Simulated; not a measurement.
## V_Zr-V_O (+1) in a 96-atom cell of ZrO2 (Pca2_1)

Aim: the structure, spin and electronic states of V_Zr-V_O in ZrO2 (Pca2_1) with charge +1. The model is a cell of 96 host atoms with 1 Zr and 1 O taken out.

Method: plane-wave PAW DFT, PBEsol; relaxation and single points of a defect supercell at fixed charge in a uniform background.

## Step 1: Starting point

The cell holds 94 atoms: 31 Zr and 63 O. Its edges and angles: a = 10.514 Å, b = 11.386 Å, c = 10.141 Å, α = 90.0°, β = 90.0°, γ = 62.5°. It derives from ZrO2 (space group Pca2_1). Nearest the centre at fractional (0.550, 0.451, 0.589): O42 at 2.23 Å, O91 at 2.34 Å, O36 at 2.39 Å, O86 at 2.63 Å, O93 at 2.82 Å, Zr4 at 2.86 Å, O84 at 2.87 Å, Zr77 at 2.89 Å. The cell carries charge +1.

Known beforehand: the electronic dielectric constant, (5.41, 5.73, 5.43), and the static one, (22.67, 29.02, 27.41), from a response run on this crystal (DFPT, PBEsol) at that run's own cell.

The cell's shortest repeat is 10.1 Å.

The total moment is held at 1 μB.

## Step 2: Geometry, PBEsol

Each atom starts 0.05 Å or so off its site in a random direction. Forces are taken at one point at (¼, ¼, ¼). The cell holds 1 electron fewer than the neutral one, with a uniform background that keeps it neutral on the whole. The electron count is odd, so at least one spin is unpaired; this run locks the moment at 1 μB.

The input, qp1_M1.relax/input.yaml:

```yaml
crystal:
  lattice:
    - [5.25687232, 0.0, 0.0]
    - [5.25687232, 10.1001496, 0.0]
    - [0.0, 0.0, 5.07055471]
  atoms:
    - { symbol: Zr, position: [0.16486166, 0.86641349, 0.74732522] }
    - { symbol: Zr, position: [0.66486166, 0.36641349, 0.74732522] }
    - { symbol: Zr, position: [0.39768863, 0.13358651, 0.74732522] }
    - { symbol: Zr, position: [0.89768863, 0.63358651, 0.74732522] }
    - { symbol: Zr, position: [0.33513834, 0.63358651, 0.24732522] }
    - { symbol: Zr, position: [0.83513834, 0.13358651, 0.24732522] }
    - { symbol: Zr, position: [0.10231137, 0.36641349, 0.24732522] }
    - { symbol: Zr, position: [0.60231137, 0.86641349, 0.24732522] }
    - { symbol: O, position: [0.500915, 0.73094175, 0.50007719] }
    - { symbol: O, position: [1.000915, 0.23094175, 0.50007719] }
    - { symbol: O, position: [0.40211746, 0.96502243, 0.60859858] }
    - { symbol: O, position: [0.90211746, 0.46502243, 0.60859858] }
    - { symbol: O, position: [0.33216231, 0.53497757, 0.60859858] }
    - { symbol: O, position: [0.83216231, 0.03497757, 0.60859858] }
    - { symbol: O, position: [0.4627985, 0.26905825, 0.50007719] }
    - { symbol: O, position: [0.9627985, 0.76905825, 0.50007719] }
    - { symbol: O, position: [0.16783769, 0.96502243, 0.10859858] }
    - { symbol: O, position: [0.66783769, 0.46502243, 0.10859858] }
    - { symbol: O, position: [-0.000915, 0.76905825, 7.719e-05] }
    - { symbol: O, position: [0.499085, 0.26905825, 7.719e-05] }
    - { symbol: O, position: [0.09788254, 0.53497757, 0.10859858] }
    - { symbol: O, position: [0.59788254, 0.03497757, 0.10859858] }
    - { symbol: O, position: [0.0372015, 0.23094175, 7.719e-05] }
    - { symbol: O, position: [0.5372015, 0.73094175, 7.719e-05] }
  supercell: [2, 1, 2]
  defects: [{ vacancy: 78 }, { vacancy: 92 }]
total_charge: 1
basis:
  ecutwfc: 420
  xc_grid: 2
hamiltonian:
  xc: pbesol
  pseudopotentials: { kind: paw, paw: { folder: soft_1 }, xc_functional: pbe }
kpoints:
  mp_grid: { grid: [1, 1, 1], shift: [0.25, 0.25, 0.25] }
magnetization:
  spin_polarized: true
  initial_magnetization: 1
  spin_locking: { lock_magnetization: hard }
scf:
  occupations: { method: fixed }
  max_iter: 60
output:
  forces: true
  charged_corrections:
    epsilon: [5.41, 5.73, 5.43]
    static_epsilon: [22.67, 29.02, 27.41]
    defect_position: [0.550048, 0.450696, 0.588981]
relax:
  f_tol: 0.02
  max_steps: 80
  random_displacement: { amplitude: 0.05, seed: 7935 }
checkpoint:
  write: "../qp1_M1.relax.run"
  compress: false
  write_wavefunctions: true
  write_every: 100000
```

Started as:

```console
$ dft run input.yaml --threads 4 --pin off --max-ram 15073MiB --backend cpu --events-out ev --progress --plain --runs-dir out
```

Numbers of over 12 decimals in the logs are rounded to 6 here.

What it wrote:

```text
[... repeated set-up lines and file paths are left out, and long positions are rounded to six places ...]
Engine: dft, aarch64-unknown-linux-gnu
Pseudopotentials: kind: paw
Pseudopotential: Zr, paw, valence charge 12, recommended cutoff 420 eV (normal), soft_1/Zr.paw
Pseudopotential: O, paw, valence charge 6, recommended cutoff 420 eV (normal), soft_1/O.paw
Functional definition: PBEsol
  exchange = pbesol_x
  correlation = pbesol_c
Crystal: 94 atoms, lattice volume = 1076.888 Å³
Basis set: ecut = 420 eV, 21045 PW (Γ), exchange–correlation on 144×160×144 points (8 copies of the dense FFT grid, shifted against one another)
Bands: 469, of which v1, the nominal top of the filled ones, is band 375 counted from 1 (374 counted from 0)
Symmetry: 1 space group operations
k-points: 1
Non-local potential: Zr, projectors of the file, l = 0: 3, l = 1: 2, l = 2: 2, l = 3: 1
Non-local potential: O, projectors of the file, l = 0: 2, l = 1: 2, l = 2: 1
PAW form: soft (Blöchl's): semilocal exchange-correlation on the pseudo side does not see the compensation charge
PAW frozen core: Zr, regenerated for the run's functional, and the local potential with it (the file was generated under x = pbe(κ = 0.804, μ = 0.219515), c = pbe(β = 0.066725))
PAW frozen core: O, regenerated for the run's functional, and the local potential with it (the file was generated under x = pbe(κ = 0.804, μ = 0.219515), c = pbe(β = 0.066725))
PAW one-centre angular grid: Zr, 590 points (default); XC on 64 Gauss nodes
PAW one-centre angular grid: O, 110 points (default); XC on 64 Gauss nodes
Initial density: superposition of atomic densities (chi_scale 0.1, normalization cell, long waves kept (reshape's long-wave potential 0.36 eV rms))
Starting moments: Σ|m| = 1 μB on 94 of 94 sites
Initial wavefunctions: pseudopotential atomic-orbital guess
Functional: x = pbesol(κ = 0.804, μ = 0.123457), c = pbesol(β = 0.046)
SCF iter   1: F=—  HF=-163496.196514 eV  |F-HF|=—  |Δ(HF+E_count)|=         —  Δρ=3.53e-2 (↑3.06e-2 ↓3.53e-2)  dr2=5.66e1  dr2_m=2.96e-1  M=1.000 μB ∫|m|=1.062 μB  β_m=0.30  ethr=3.10e-3  ⟨swp⟩=4.0  Hψ=2850  notcnv=0  defer=184
preconditioner: auto → Resta (q_TF=auto, 2.568 Å⁻¹)  ε∞=4.2  [insulator: Δε(μ)=0.107 eV  Ē_g=16.597 eV  n_scr=312 (ndim 8)  ℏωp=29.7 eV  f_vac=0.005  ε∞_Penn≈4.2]
spin=Collinear: Resta preconditioning applied to the charge; magnetization (m = ρ↑ − ρ↓) channel mixes plain (no charge-response kernel on spin).
SCF iter   2: F=—  HF=-163491.327036 eV  |F-HF|=—  |Δ(HF+E_count)|=    4.87e0  Δρ=2.75e-2 (↑2.44e-2 ↓2.75e-2)  dr2=3.14e1  dr2_m=3.67e-1  M=1.000 μB ∫|m|=1.083 μB  β_m=0.38  ethr=3.10e-3  ⟨swp⟩=3.0  Hψ=1402  notcnv=0  defer=183
SCF iter   3: F=—  HF=-163491.645600 eV  |F-HF|=—  |Δ(HF+E_count)|=   3.19e-1  Δρ=2.54e-2 (↑2.08e-2 ↓2.54e-2)  dr2=2.52e1  dr2_m=2.32e-1  M=1.000 μB ∫|m|=1.137 μB  β_m=0.39  ethr=3.10e-3  ⟨swp⟩=3.0  Hψ=1389  notcnv=0  defer=185
SCF iter   4: F=—  HF=-163489.610591 eV  |F-HF|=—  |Δ(HF+E_count)|=    2.04e0  Δρ=1.72e-2 (↑1.54e-2 ↓1.72e-2)  dr2=1.38e1  dr2_m=7.88e-2  M=1.000 μB ∫|m|=1.104 μB  β_m=0.38  ethr=3.10e-3  ⟨swp⟩=3.0  Hψ=1150  notcnv=0  defer=185
SCF iter   5: F=—  HF=-163489.868390 eV  |F-HF|=—  |Δ(HF+E_count)|=   2.58e-1  Δρ=2.40e-2 (↑1.54e-2 ↓2.40e-2)  dr2=2.55e1  dr2_m=3.88e-1  M=1.000 μB ∫|m|=1.155 μB  β_m=0.30  ethr=1.85e-3  ⟨swp⟩=3.0  Hψ=1384  notcnv=0  defer=185
SCF iter   6: F=—  HF=-163488.577506 eV  |F-HF|=—  |Δ(HF+E_count)|=    1.29e0  Δρ=1.06e-2 (↑1.02e-2 ↓1.06e-2)  dr2=6.77e0  dr2_m=2.75e-2  M=1.000 μB ∫|m|=1.254 μB  β_m=0.44  ethr=1.85e-3  ⟨swp⟩=2.0  Hψ=768  notcnv=0  defer=182
SCF iter   7: F=—  HF=-163489.044799 eV  |F-HF|=—  |Δ(HF+E_count)|=   4.67e-1  Δρ=1.86e-2 (↑1.37e-2 ↓1.86e-2)  dr2=1.50e1  dr2_m=3.33e-1  M=1.000 μB ∫|m|=1.220 μB  β_m=0.31  ethr=9.04e-4  ⟨swp⟩=2.5  Hψ=1073  notcnv=0  defer=185  recentre
SCF iter   8: F=—  HF=-163488.500387 eV  |F-HF|=—  |Δ(HF+E_count)|=   5.44e-1  Δρ=6.12e-3 (↑3.75e-3 ↓6.12e-3)  dr2=9.58e-1  dr2_m=7.72e-2  M=1.000 μB ∫|m|=1.675 μB  β_m=0.29  ethr=9.04e-4  ⟨swp⟩=2.0  Hψ=1081  notcnv=0  defer=181
SCF iter   9: F=—  HF=-163488.486569 eV  |F-HF|=—  |Δ(HF+E_count)|=   1.38e-2  Δρ=4.80e-3 (↑2.57e-3 ↓4.80e-3)  dr2=3.88e-1  dr2_m=6.07e-2  M=1.000 μB ∫|m|=1.772 μB  β_m=0.47  ethr=1.28e-4  ⟨swp⟩=2.0  Hψ=884  notcnv=0  defer=184
SCF iter  10: F=—  HF=-163488.642651 eV  |F-HF|=—  |Δ(HF+E_count)|=   1.56e-1  Δρ=7.72e-3 (↑6.35e-3 ↓7.72e-3)  dr2=1.27e0  dr2_m=2.32e-1  M=1.000 μB ∫|m|=2.374 μB  β_m=0.23  ethr=5.18e-5  ⟨swp⟩=3.0  Hψ=1189  notcnv=0  defer=185  recentre
SCF iter  11: F=—  HF=-163488.549300 eV  |F-HF|=—  |Δ(HF+E_count)|=   9.34e-2  Δρ=3.81e-3 (↑3.81e-3 ↓2.78e-3)  dr2=1.25e-1  dr2_m=8.51e-2  M=1.000 μB ∫|m|=2.236 μB  β_m=0.40  ethr=5.18e-5  ⟨swp⟩=3.0  Hψ=1187  notcnv=0  defer=183
SCF iter  12: F=—  HF=-163488.617367 eV  |F-HF|=—  |Δ(HF+E_count)|=   6.81e-2  Δρ=3.89e-3 (↑3.66e-3 ↓3.89e-3)  dr2=5.49e-1  dr2_m=6.02e-2  M=1.000 μB ∫|m|=2.404 μB  β_m=0.24  ethr=1.67e-5  ⟨swp⟩=3.0  Hψ=1153  notcnv=0  defer=185  recentre
SCF iter  13: F=—  HF=-163488.610985 eV  |F-HF|=—  |Δ(HF+E_count)|=   6.38e-3  Δρ=6.40e-3 (↑6.40e-3 ↓1.60e-3)  dr2=5.89e-1  dr2_m=1.22e-1  M=1.000 μB ∫|m|=2.469 μB  β_m=0.14  ethr=1.67e-5  ⟨swp⟩=2.0  Hψ=1266  notcnv=0  defer=184
SCF iter  14: F=—  HF=-163488.625506 eV  |F-HF|=—  |Δ(HF+E_count)|=   1.45e-2  Δρ=3.41e-3 (↑3.41e-3 ↓1.22e-3)  dr2=1.65e-1  dr2_m=3.86e-2  M=1.000 μB ∫|m|=2.484 μB  β_m=0.30  ethr=1.67e-5  ⟨swp⟩=2.5  Hψ=1267  notcnv=0  defer=183
SCF iter  15: F=—  HF=-163488.635334 eV  |F-HF|=—  |Δ(HF+E_count)|=   9.83e-3  Δρ=1.62e-3 (↑1.62e-3 ↓1.29e-3)  dr2=4.84e-2  dr2_m=1.13e-2  M=1.000 μB ∫|m|=2.556 μB  β_m=0.35  ethr=1.67e-5  ⟨swp⟩=3.0  Hψ=1192  notcnv=0  defer=185
SCF iter  16: F=—  HF=-163488.637923 eV  |F-HF|=—  |Δ(HF+E_count)|=   2.59e-3  Δρ=2.20e-3 (↑2.20e-3 ↓1.56e-3)  dr2=5.39e-2  dr2_m=2.57e-2  M=1.000 μB ∫|m|=2.542 μB  β_m=0.49  ethr=6.46e-6  ⟨swp⟩=2.0  Hψ=1150  notcnv=0  defer=185
SCF iter  17: F=—  HF=-163488.644068 eV  |F-HF|=—  |Δ(HF+E_count)|=   6.15e-3  Δρ=2.74e-3 (↑2.74e-3 ↓1.63e-3)  dr2=1.08e-1  dr2_m=3.25e-2  M=1.000 μB ∫|m|=2.541 μB  β_m=0.60  ethr=6.46e-6  ⟨swp⟩=2.0  Hψ=1146  notcnv=0  defer=178
SCF iter  18: F=—  HF=-163488.659935 eV  |F-HF|=—  |Δ(HF+E_count)|=   1.59e-2  Δρ=2.90e-3 (↑2.90e-3 ↓1.64e-3)  dr2=1.18e-1  dr2_m=3.24e-2  M=1.000 μB ∫|m|=2.551 μB  β_m=0.15  ethr=6.46e-6  ⟨swp⟩=3.0  Hψ=1187  notcnv=0  defer=185
[...]
SCF iter   2: F=—  HF=-163492.612279 eV  |F-HF|=—  |Δ(HF+E_count)|=   4.95e-5  Δρ=1.51e-4 (↑1.23e-4 ↓1.51e-4)  dr2=4.60e-4  dr2_m=5.20e-5  M=1.000 μB ∫|m|=3.145 μB  β_m=0.30  ethr=1.69e-7  ⟨swp⟩=1.5  Hψ=1079  notcnv=0  defer=174
SCF iter   3: F=—  HF=-163492.612254 eV  |F-HF|=—  |Δ(HF+E_count)|=   2.48e-5  Δρ=1.11e-4 (↑8.88e-5 ↓1.11e-4)  dr2=2.12e-4  dr2_m=3.81e-5  M=1.000 μB ∫|m|=3.146 μB  β_m=0.34  ethr=6.14e-8  ⟨swp⟩=2.0  Hψ=1012  notcnv=0  defer=174
SCF iter   4: F=—  HF=-163492.612257 eV  |F-HF|=—  |Δ(HF+E_count)|=   2.89e-6  Δρ=4.27e-5 (↑4.08e-5 ↓4.27e-5)  dr2=2.86e-5  dr2_m=6.19e-6  M=1.000 μB ∫|m|=3.145 μB  β_m=0.36  ethr=2.83e-8  ⟨swp⟩=2.0  Hψ=1049  notcnv=0  defer=174
SCF iter   5: F=—  HF=-163492.614273 eV  |F-HF|=—  |Δ(HF+E_count)|=   2.02e-3  Δρ=1.36e-5 (↑1.10e-5 ↓1.36e-5)  dr2=4.40e-6  dr2_m=4.26e-7  M=1.000 μB ∫|m|=3.145 μB  β_m=0.38  ethr=3.81e-9  ⟨swp⟩=2.0  Hψ=1235  notcnv=0  defer=174
SCF iter   6: F=—  HF=-163492.614274 eV  |F-HF|=—  |Δ(HF+E_count)|=   1.28e-7  Δρ=6.66e-6 (↑5.54e-6 ↓6.66e-6)  dr2=1.38e-6  dr2_m=8.77e-8  M=1.000 μB ∫|m|=3.145 μB  β_m=0.46  ethr=5.87e-10  ⟨swp⟩=2.0  Hψ=1124  notcnv=0  defer=174
SCF iter   7: F=—  HF=-163492.614274 eV  |F-HF|=—  |Δ(HF+E_count)|=   1.14e-8  Δρ=4.04e-6 (↑2.67e-6 ↓4.04e-6)  dr2=4.45e-7  dr2_m=2.68e-8  M=1.000 μB ∫|m|=3.145 μB  β_m=0.44  ethr=1.84e-10  ⟨swp⟩=2.5  Hψ=1325  notcnv=0  defer=174
iter 8 did not close the SCF: its close was put off for a magnetic moment that had not settled (scf_convergence_deferred on its scf_iter line)
SCF iter   8: F=-163492.614274 eV  HF=-163492.614274 eV  |F-HF|=7.92e-9  |Δ(HF+E_count)|=  8.73e-10  Δρ=1.44e-6 (↑1.30e-6 ↓1.44e-6)  dr2=5.54e-8  dr2_m=5.58e-9  M=1.000 μB ∫|m|=3.145 μB  β_m=0.56  ethr=1.34e-11  ⟨swp⟩=2.0  Hψ=2452  notcnv=0
iter 9 did not close the SCF: its close was put off for a magnetic moment that had not settled (scf_convergence_deferred on its scf_iter line)
SCF iter   9: F=-163492.614274 eV  HF=-163492.614274 eV  |F-HF|=4.23e-8  |Δ(HF+E_count)|=   2.28e-8  Δρ=1.75e-6 (↑7.53e-7 ↓1.75e-6)  dr2=6.68e-8  dr2_m=5.30e-9  M=1.000 μB ∫|m|=3.145 μB  β_m=0.49  ethr=7.39e-12  ⟨swp⟩=1.0  Hψ=2180  notcnv=0
SCF iter  10: F=-163492.614274 eV  HF=-163492.614274 eV  |F-HF|=5.36e-9  |Δ(HF+E_count)|=  8.73e-10  Δρ=7.46e-7 (↑4.42e-7 ↓7.46e-7)  dr2=1.51e-8  dr2_m=1.05e-9  M=1.000 μB ∫|m|=3.145 μB  ethr=7.39e-12  ⟨swp⟩=1.0  Hψ=2180  notcnv=0
SCF 11 converged in 10 iterations: F = -163492.614274 eV  dr2 = 1.51e-8
relax step  11: F+E_penalty+E_count = -163492.61427359 eV  Δ(F+E_penalty+E_count) = -4.664e-4 eV  max|allowed force component| = 1.252e-2 eV/Å  Δτ_max = 0.0040 Å  (10 SCF iters, accepted)
NSCF: frozen V_eff on 1 k-points
the band table was solved once a step of the walk had ended and its energy, with any forces and stress, was formed, with the checks that follow a solve (3867 applications of the Hamiltonian). They found nothing against the state; [...]
SCF converged after 10 iterations
Stability checked in part: among states of this total moment the steps that led to this state did not find it unstable. No probe was made; neither looks for a lower state of another moment (fixed_total_moment; see scf.lower_state_search)
Magnetization: 1.0000 μB (375.0000 up, 374.0000 down)
Absolute magnetization: 3.1518 μB (∫|ρ↑−ρ↓|, with the PAW one-centre terms)
Spin contamination: 0.9789 ħ² per cell (⟨S²⟩ above its minimum at these occupations)
Per-site moments (μB) at R_I (Å): [(-0.000518781, 0.834606), (-0.00230852, 0.831447), (-0.000552872, 0.842810), [... 91 left out ...]
Free energy (F): -163492.614274 eV
Harris-Foulkes:  -163492.614274 eV  (|F-HF|=5.36e-9)
Internal energy: -163492.614274 eV  (E = F + TS)
E sigma→0 (E₀):  -163492.614274 eV
Fermi energy:    10.510482 (↑ 10.491190, ↓ 10.510482) eV
--- Per-component energies (eV) ---
  E_band       = -2691.905689
  E_kinetic    = 20438.447374
  E_local      = -38885.315796  (includes V_loc(G=0)·N_el)
  E_nonlocal   = 5593.256774
  E_hartree    = 13620.398170
  E_xc         = -9260.865525
  E_vxc        = -11426.316372  (∫ρ·V_xc dr)
  E_paw        = -100067.145278  (= ΣΔE_a)
  E_vpaw       = -5652.820243  (= ΣTr[D̂ρ^β])
  E_aug_tail   = 0.047955  (compensation charges beyond the density's cutoff)
  E_ewald      = -54938.798435
  E_core_change = 7.360489  (= ΣΔE_core)
  E_smearing   = -0.000000  (= −TS)
  E_closure    = -0.000000  (closes the sum)
  E_deformation_potential = 20.604740  (in the stress; not in F)
  Σ components = -163492.614274   (vs F -163492.614274, Δ=0.00e0)
--- Forces (eV/Å), atoms counted from 1 ---
  atom   1  Zr     0.00052681    -0.00204756     0.00868639
  atom   2  Zr    -0.00274212     0.00902398     0.00701609
  [... 1 atom left out ...]
  atom   4  Zr     0.00331111     0.00804107     0.00483682
  [... 7 atoms left out ...]
  atom  12  O      0.00260381    -0.00735741    -0.00223450
  [... 23 atoms left out ...]
  atom  36  O      0.00286745     0.00529041    -0.00224339
  [... 5 atoms left out ...]
  atom  42  O     -0.00405602    -0.00057092    -0.00247522
  [... 34 atoms left out ...]
  atom  77  Zr     0.01252406     0.00672705    -0.00283046
  [... 6 atoms left out ...]
  atom  84  O      0.00045460    -0.00056068    -0.00441453
  [... 1 atom left out ...]
  atom  86  O      0.00325394    -0.00422732    -0.00090170
  [... 2 atoms left out ...]
  atom  89  O     -0.00111337     0.00316560     0.00040070
  [... 1 atom left out ...]
  atom  91  O     -0.00296293    -0.00791497     0.00362231
  [... 1 atom left out ...]
  atom  93  O     -0.00094903     0.00231459     0.00031624
  [... 1 atom left out ...]
  max |Σ_I F_I| component: 9.47e-5 eV/Å
--- Charged-cell corrections in eV (Makov–Payne, q = +1.000 e, ε = [22.670, 29.020, 27.410]) ---
  F (periodic)     = -163492.614274  (uncorrected; the corrections below are reported, never added to it)
  E_corr1          = +0.076570  (monopole, q²α_M/2ε̄L, of the cell on which ε is isotropic)
  F Makov-Payne    = -163492.537704  (F + E_corr1; no measured alignment; for a localised charge, not one spread in a band: unchecked)
  no potential alignment in this run, which stands beside a crystal: run the host's input off dft write-host-input, and read the two finished runs by dft place-levels (neither reads a slab, a wire or a sheet, whose cell leaves a vacuum)
--- Band table (eV) ---
  k-point 0 ↑: bands = ["-36.8443", "-36.8318", "-36.8282", "-36.8117", [... 461 left out ...] "17.4916", "17.5456", "17.5894", "17.6447"]
  k-point 0 ↓: bands = ["-36.8451", "-36.8322", "-36.8268", "-36.8124", [... 461 left out ...] "17.4957", "17.5529", "17.5926", "17.6498"]
--- Relaxed structure (11 steps of the walk, 9 accepted, 0 SCFs on fresh bases) ---
  F+E_penalty+E_count = -163492.61427359 eV   max|allowed force component| = 1.252e-2 eV/Å
  atoms:
    - { symbol: Zr, position: [0.078285, 0.871313, 0.375597] }
    - { symbol: Zr, position: [0.336584, 0.371518, 0.380543] }
    [... 1 atom left out ...]
    - { symbol: Zr, position: [0.439545, 0.640151, 0.357700] }
    [... 7 atoms left out ...]
    - { symbol: O, position: [0.447176, 0.470021, 0.294696] }
    [... 23 atoms left out ...]
    - { symbol: O, position: [0.462840, 0.451717, 0.885830] }
    [... 5 atoms left out ...]
    - { symbol: O, position: [0.335243, 0.475521, 0.541840] }
    [... 34 atoms left out ...]
    - { symbol: Zr, position: [0.683997, 0.635313, 0.635940] }
    [... 6 atoms left out ...]
    - { symbol: O, position: [0.655451, 0.527557, 0.795089] }
    [... 1 atom left out ...]
    - { symbol: O, position: [0.748798, 0.257579, 0.749227] }
    [... 2 atoms left out ...]
    - { symbol: O, position: [0.825011, 0.463914, 0.553704] }
    [... 1 atom left out ...]
    - { symbol: O, position: [0.761937, 0.259222, 0.488459] }
    [... 1 atom left out ...]
    - { symbol: O, position: [0.513447, 0.213752, 0.491146] }
    [... 1 atom left out ...]
```

Run time: 17 min. Hardware: 4 threads of Arm Neoverse V2, shared host; peak memory 5.4 GiB; 68 min of CPU time.

Step by step:

```csv
step,energy less that of the first step (eV),largest force component (eV/Å)
1,0.0000,3.6722
2,-2.7553,0.9848
3,-3.5378,0.4746
4,-3.7474,0.2614
5,-3.8394,0.3001
6,-3.8768,0.1648
7,-3.8437,0.5007
8,-3.8982,0.0577
9,-3.8850,0.1803
10,-3.9013,0.0244
11,-3.9017,0.0125
```

Relaxation steps 7, 9 were tried and not accepted.

The atoms that moved most (Å, from the sites as typed, ahead of the random displacement, the mean shift of all atoms taken out):

```csv
atom,dx,dy,dz,length
O36,0.050,-0.134,0.827,0.840
O90,-0.013,-0.352,0.053,0.357
O93,-0.148,-0.173,-0.090,0.245
O69,0.009,0.137,0.191,0.235
Zr77,0.178,0.018,0.125,0.218
O84,-0.155,-0.074,-0.093,0.195
Zr4,-0.067,0.067,-0.161,0.187
O42,0.065,0.107,-0.126,0.177
```

The largest force component ends at 0.0125 eV/Å, within the tolerance of 0.02 eV/Å. The energy fell by 3.90 eV, counted from the randomly displaced start.

The atoms nearest to the centre after the run:

```csv
atom,distance (Å)
O42,2.195
O91,2.504
O84,2.694
O86,2.757
O89,2.985
Zr4,3.032
Zr77,3.060
O93,3.061
```

(Continued in part 2 of 2.)

[Logs are printed without paths, hosts, clocks, repeated set-up lines and the standing remarks that a program may print on its own settings, such as how far it seeks lower states.]

[Hosts, paths, dates, database ids (printed as entryN), source tags and the programs' standing remarks are cut or masked in the printed files.]

[A defect's name tells the site on which it was built; relaxed atoms can leave that site.]

[For some hosts the program warned that the k-mesh of the response run may be too coarse for force constants and the static dielectric constant; such warnings are not shown here.]
